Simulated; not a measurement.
# MnNi3: which magnetic order is lowest, part 2 of 2

A self-consistent run ends on one state, which hangs on the start. Several orders of MnNi3 are therefore started and their energies compared.

Plane-wave spin-polarised DFT; first run at PBEsol; each input names its own settings.

So far, largest site moment (μB): step 2 (order 1, typed as ferro ++++) 3.16; step 3 (start moments [3.5, -1.0, -1.0, -1.0] μB, initial order ferri …) 3.16.

### 4. Order 3, typed as antiferro q=(0,0,1/2) +−+−+−−+ (continued)

Level of this step: PBEsol; plane-wave spin-polarised DFT, collinear, default PAW files, self-consistent single point.

Site moment by atom:

| atom | site moment (μB) |
| --- | --- |
| Mn1 | 3.17 |
| Mn2 | -3.17 |
| Ni3 | 0.00 |
| Ni4 | 0.00 |
| Ni5 | 0.00 |
| Ni6 | 0.00 |
| Ni7 | 0.17 |
| Ni8 | -0.17 |

The run ends antiferromagnetic, with moments up to 3.17 μB; some typed moments turned over, 35.8 meV an atom above the first run in free energy.

### 5. Start 4: antiferro q=(0,0,1/2) +−+−+−+−

A self-consistent run from these starting moments shows which magnetic state they lead to.

This order needs a doubled cell of 8 atoms.

File input.yaml:

```yaml
crystal:
  lattice:
    - [3.593, 0.0, 0.0]
    - [0.0, 3.593, 0.0]
    - [0.0, 0.0, 7.186]
  atoms:
    - { symbol: Mn, position: [0.0, 0.0, 0.0], spin: 3.5 }
    - { symbol: Mn, position: [0.0, 0.0, 0.5], spin: -3.5 }
    - { symbol: Ni, position: [0.0, 0.5, 0.25], spin: 1.0 }
    - { symbol: Ni, position: [0.0, 0.5, 0.75], spin: -1.0 }
    - { symbol: Ni, position: [0.5, 0.0, 0.25], spin: 1.0 }
    - { symbol: Ni, position: [0.5, 0.0, 0.75], spin: -1.0 }
    - { symbol: Ni, position: [0.5, 0.5, 0.0], spin: 1.0 }
    - { symbol: Ni, position: [0.5, 0.5, 0.5], spin: -1.0 }
magnetization:
  spin_polarized: true
kpoints:
  mp_grid: { grid: [12, 12, 6] }
hamiltonian:
  xc: pbesol
scf:
  occupations: { method: fermi_dirac, width: 0.1 }
  lower_state_search: "off"
checkpoint:
  write: ground.run
  compress: false
  write_wavefunctions: false
  write_every: 100000
```

On the command line:

```bash
dft run input.yaml --threads 4 --pin off --max-ram 8192MiB --backend cpu --events-out ev --progress --plain --runs-dir out
```

Numbers of over 12 decimals in the logs are rounded to 6 here.

The log of the run:

```text
[...]
Crystal: 8 atoms, lattice volume = 92.769 Å³
Basis set: ecut = 420 eV, 1809 PW (Γ)
Bands: 91, of which v1, the nominal top of the filled ones, is band 69 counted from 1 (68 counted from 0)
Symmetry: 8 space group operations
[...]
k-points: 112 of 864 (time reversal used)
[...]
Starting moments: Σ|m| = 13 μB on 8 of 8 sites
[...]
Per-site moments (μB) at R_I (Å): [(3.172249, 1.048012), (-3.172249, 1.048012), (9.9067463637159e-6, 1.048012), (-9.906746363710488e-6, 1.048012), (9.906746363703803e-6, 1.048012), (-9.906746363698387e-6, 1.048012), (0.174346, 1.048012), (-0.174346, 1.048012)]
Free energy (F): -42567.592298 eV
[...]
Internal energy: -42567.184075 eV  (E = F + TS)
E sigma→0 (E₀):  -42567.388187 eV
Entropy (-TS):   -0.408223 eV (-51.028 meV/atom)
Fermi energy:    17.109974 eV
[...]
[key lines of the parts left out:]
SCF converged after 22 iterations
Magnetization: 0.0000 μB (69.0000 up, 69.0000 down)
```

Run time: 56 s. Hardware: 4 threads of Arm Neoverse V2, shared host; peak memory 1.2 GiB.

The run ends antiferromagnetic, with moments up to 3.17 μB; some typed moments fell under 0.15 μB, 35.8 meV an atom above the first run in free energy.

### 6. Order 5, typed as antiferro q=(0,0,1/2) +−+−−+−+

The density is converged from the given moments; the state reached depends on that start.

This order needs a doubled cell of 8 atoms.

input.yaml, the sections that differ from step 5:

```yaml
crystal:
  lattice:
    - [3.593, 0.0, 0.0]
    - [0.0, 3.593, 0.0]
    - [0.0, 0.0, 7.186]
  atoms:
    - { symbol: Mn, position: [0.0, 0.0, 0.0], spin: 3.5 }
    - { symbol: Mn, position: [0.0, 0.0, 0.5], spin: -3.5 }
    - { symbol: Ni, position: [0.0, 0.5, 0.25], spin: 1.0 }
    - { symbol: Ni, position: [0.0, 0.5, 0.75], spin: -1.0 }
    - { symbol: Ni, position: [0.5, 0.0, 0.25], spin: -1.0 }
    - { symbol: Ni, position: [0.5, 0.0, 0.75], spin: 1.0 }
    - { symbol: Ni, position: [0.5, 0.5, 0.0], spin: -1.0 }
    - { symbol: Ni, position: [0.5, 0.5, 0.5], spin: 1.0 }
# magnetization, kpoints, hamiltonian, scf, checkpoint: as in step 5
```

The log of the run:

```text
[...]
Crystal: 8 atoms, lattice volume = 92.769 Å³
Basis set: ecut = 420 eV, 1809 PW (Γ)
Bands: 91, of which v1, the nominal top of the filled ones, is band 69 counted from 1 (68 counted from 0)
Symmetry: 8 space group operations
[...]
k-points: 112 of 864 (time reversal used)
[...]
Starting moments: Σ|m| = 13 μB on 8 of 8 sites
[...]
Per-site moments (μB) at R_I (Å): [(3.172250, 1.048012), (-3.172250, 1.048012), (-7.993596871919525e-8, 1.048012), (7.99359687246044e-8, 1.048012), (7.9935970750884e-8, 1.048012), (-7.993597074547487e-8, 1.048012), (0.174351, 1.048012), (-0.174351, 1.048012)]
Free energy (F): -42567.592298 eV
[...]
Internal energy: -42567.184078 eV  (E = F + TS)
E sigma→0 (E₀):  -42567.388188 eV
Entropy (-TS):   -0.408220 eV (-51.028 meV/atom)
Fermi energy:    17.109976 eV
[...]
[key lines of the parts left out:]
SCF converged after 22 iterations
Magnetization: 0.0000 μB (69.0000 up, 69.0000 down)
```

Wall time 47 s (4 threads); peak memory 1.2 GiB; 3.1 min of CPU time.

The run ends antiferromagnetic, with moments up to 3.17 μB; some typed moments turned over, 35.8 meV an atom above the first run in free energy.

### 7. Ranking

Lowest of the starts tried; no proof of the ground state; «order kept» is no where a typed moment turned over or fell under 0.15 μB. Ranking, by row:

| typed order | final state | order kept | energy over the lowest (meV an atom) | energy (meV a magnetic atom) | largest moment (μB) | net moment (μB a cell) | atoms |
| --- | --- | --- | --- | --- | --- | --- | --- |
| ferro ++++ | ferromagnetic | yes | 0 | 0 | 3.162 | 4.718 | 4 |
| ferri +--- | ferromagnetic | no | 0 | 0 | 3.162 | 4.718 | 4 |
| antiferro q=(0,0,1/2) +-+-+--+ | antiferromagnetic | no | 35.81 | 35.81 | 3.172 | 0 | 8 |
| antiferro q=(0,0,1/2) +-+--+-+ | antiferromagnetic | no | 35.81 | 35.81 | 3.172 | 0 | 8 |
| antiferro q=(0,0,1/2) +-+-+-+- | antiferromagnetic | no | 35.81 | 35.81 | 3.172 | 0 | 8 |

### 8. Summary of results

```yaml
lowest_state_found: ferromagnetic (typed ferro ++++)
largest_site_moment_in_that_state: 3.16 μB
net_moment_a_cell_in_that_state: 4.72 μB
next_state: antiferromagnetic, 35.8 meV a magnetic atom higher
```

**Reading.** Of the runs that finished, the ferromagnetic state from the start «ferro ++++» lies lowest, with moments up to 3.16 μB, 36 meV a magnetic atom below the next, an antiferromagnetic state. 4 of 5 starts lost or turned typed moments, so their energies belong to the state reached, not the one typed. These are free energies at a smearing of 0.1 eV; extrapolated to zero width the step to the next state is 42.8 meV a magnetic atom.

Caveats: Only free energies at a smearing of 0.1 eV are compared; with states at the Fermi level the differences shift at zero width. Only 2 distinct end states were reached, which is no proof of the ground state: further patterns and wavevectors are not in the ranking. The cell is a database entry; whether it is the phase that this substance takes at low temperature was not checked, so the results belong to this structure alone. The program's own search for lower states was off in the run that this rests on.

[Logs and program files are shortened in this print: banners, set-up blocks, solver, clock and traceback lines can be left out without a mark of their own.]

[Logs are printed without paths, hosts, clocks, repeated set-up lines and the standing remarks that a program may print on its own settings, such as how far it seeks lower states.]

[Hosts, paths, dates, database ids (printed as entryN), source tags and the programs' standing remarks are cut or masked in the printed files.]

[Where a cell is said to come from a database of computed structures, the database is the Materials Project.]
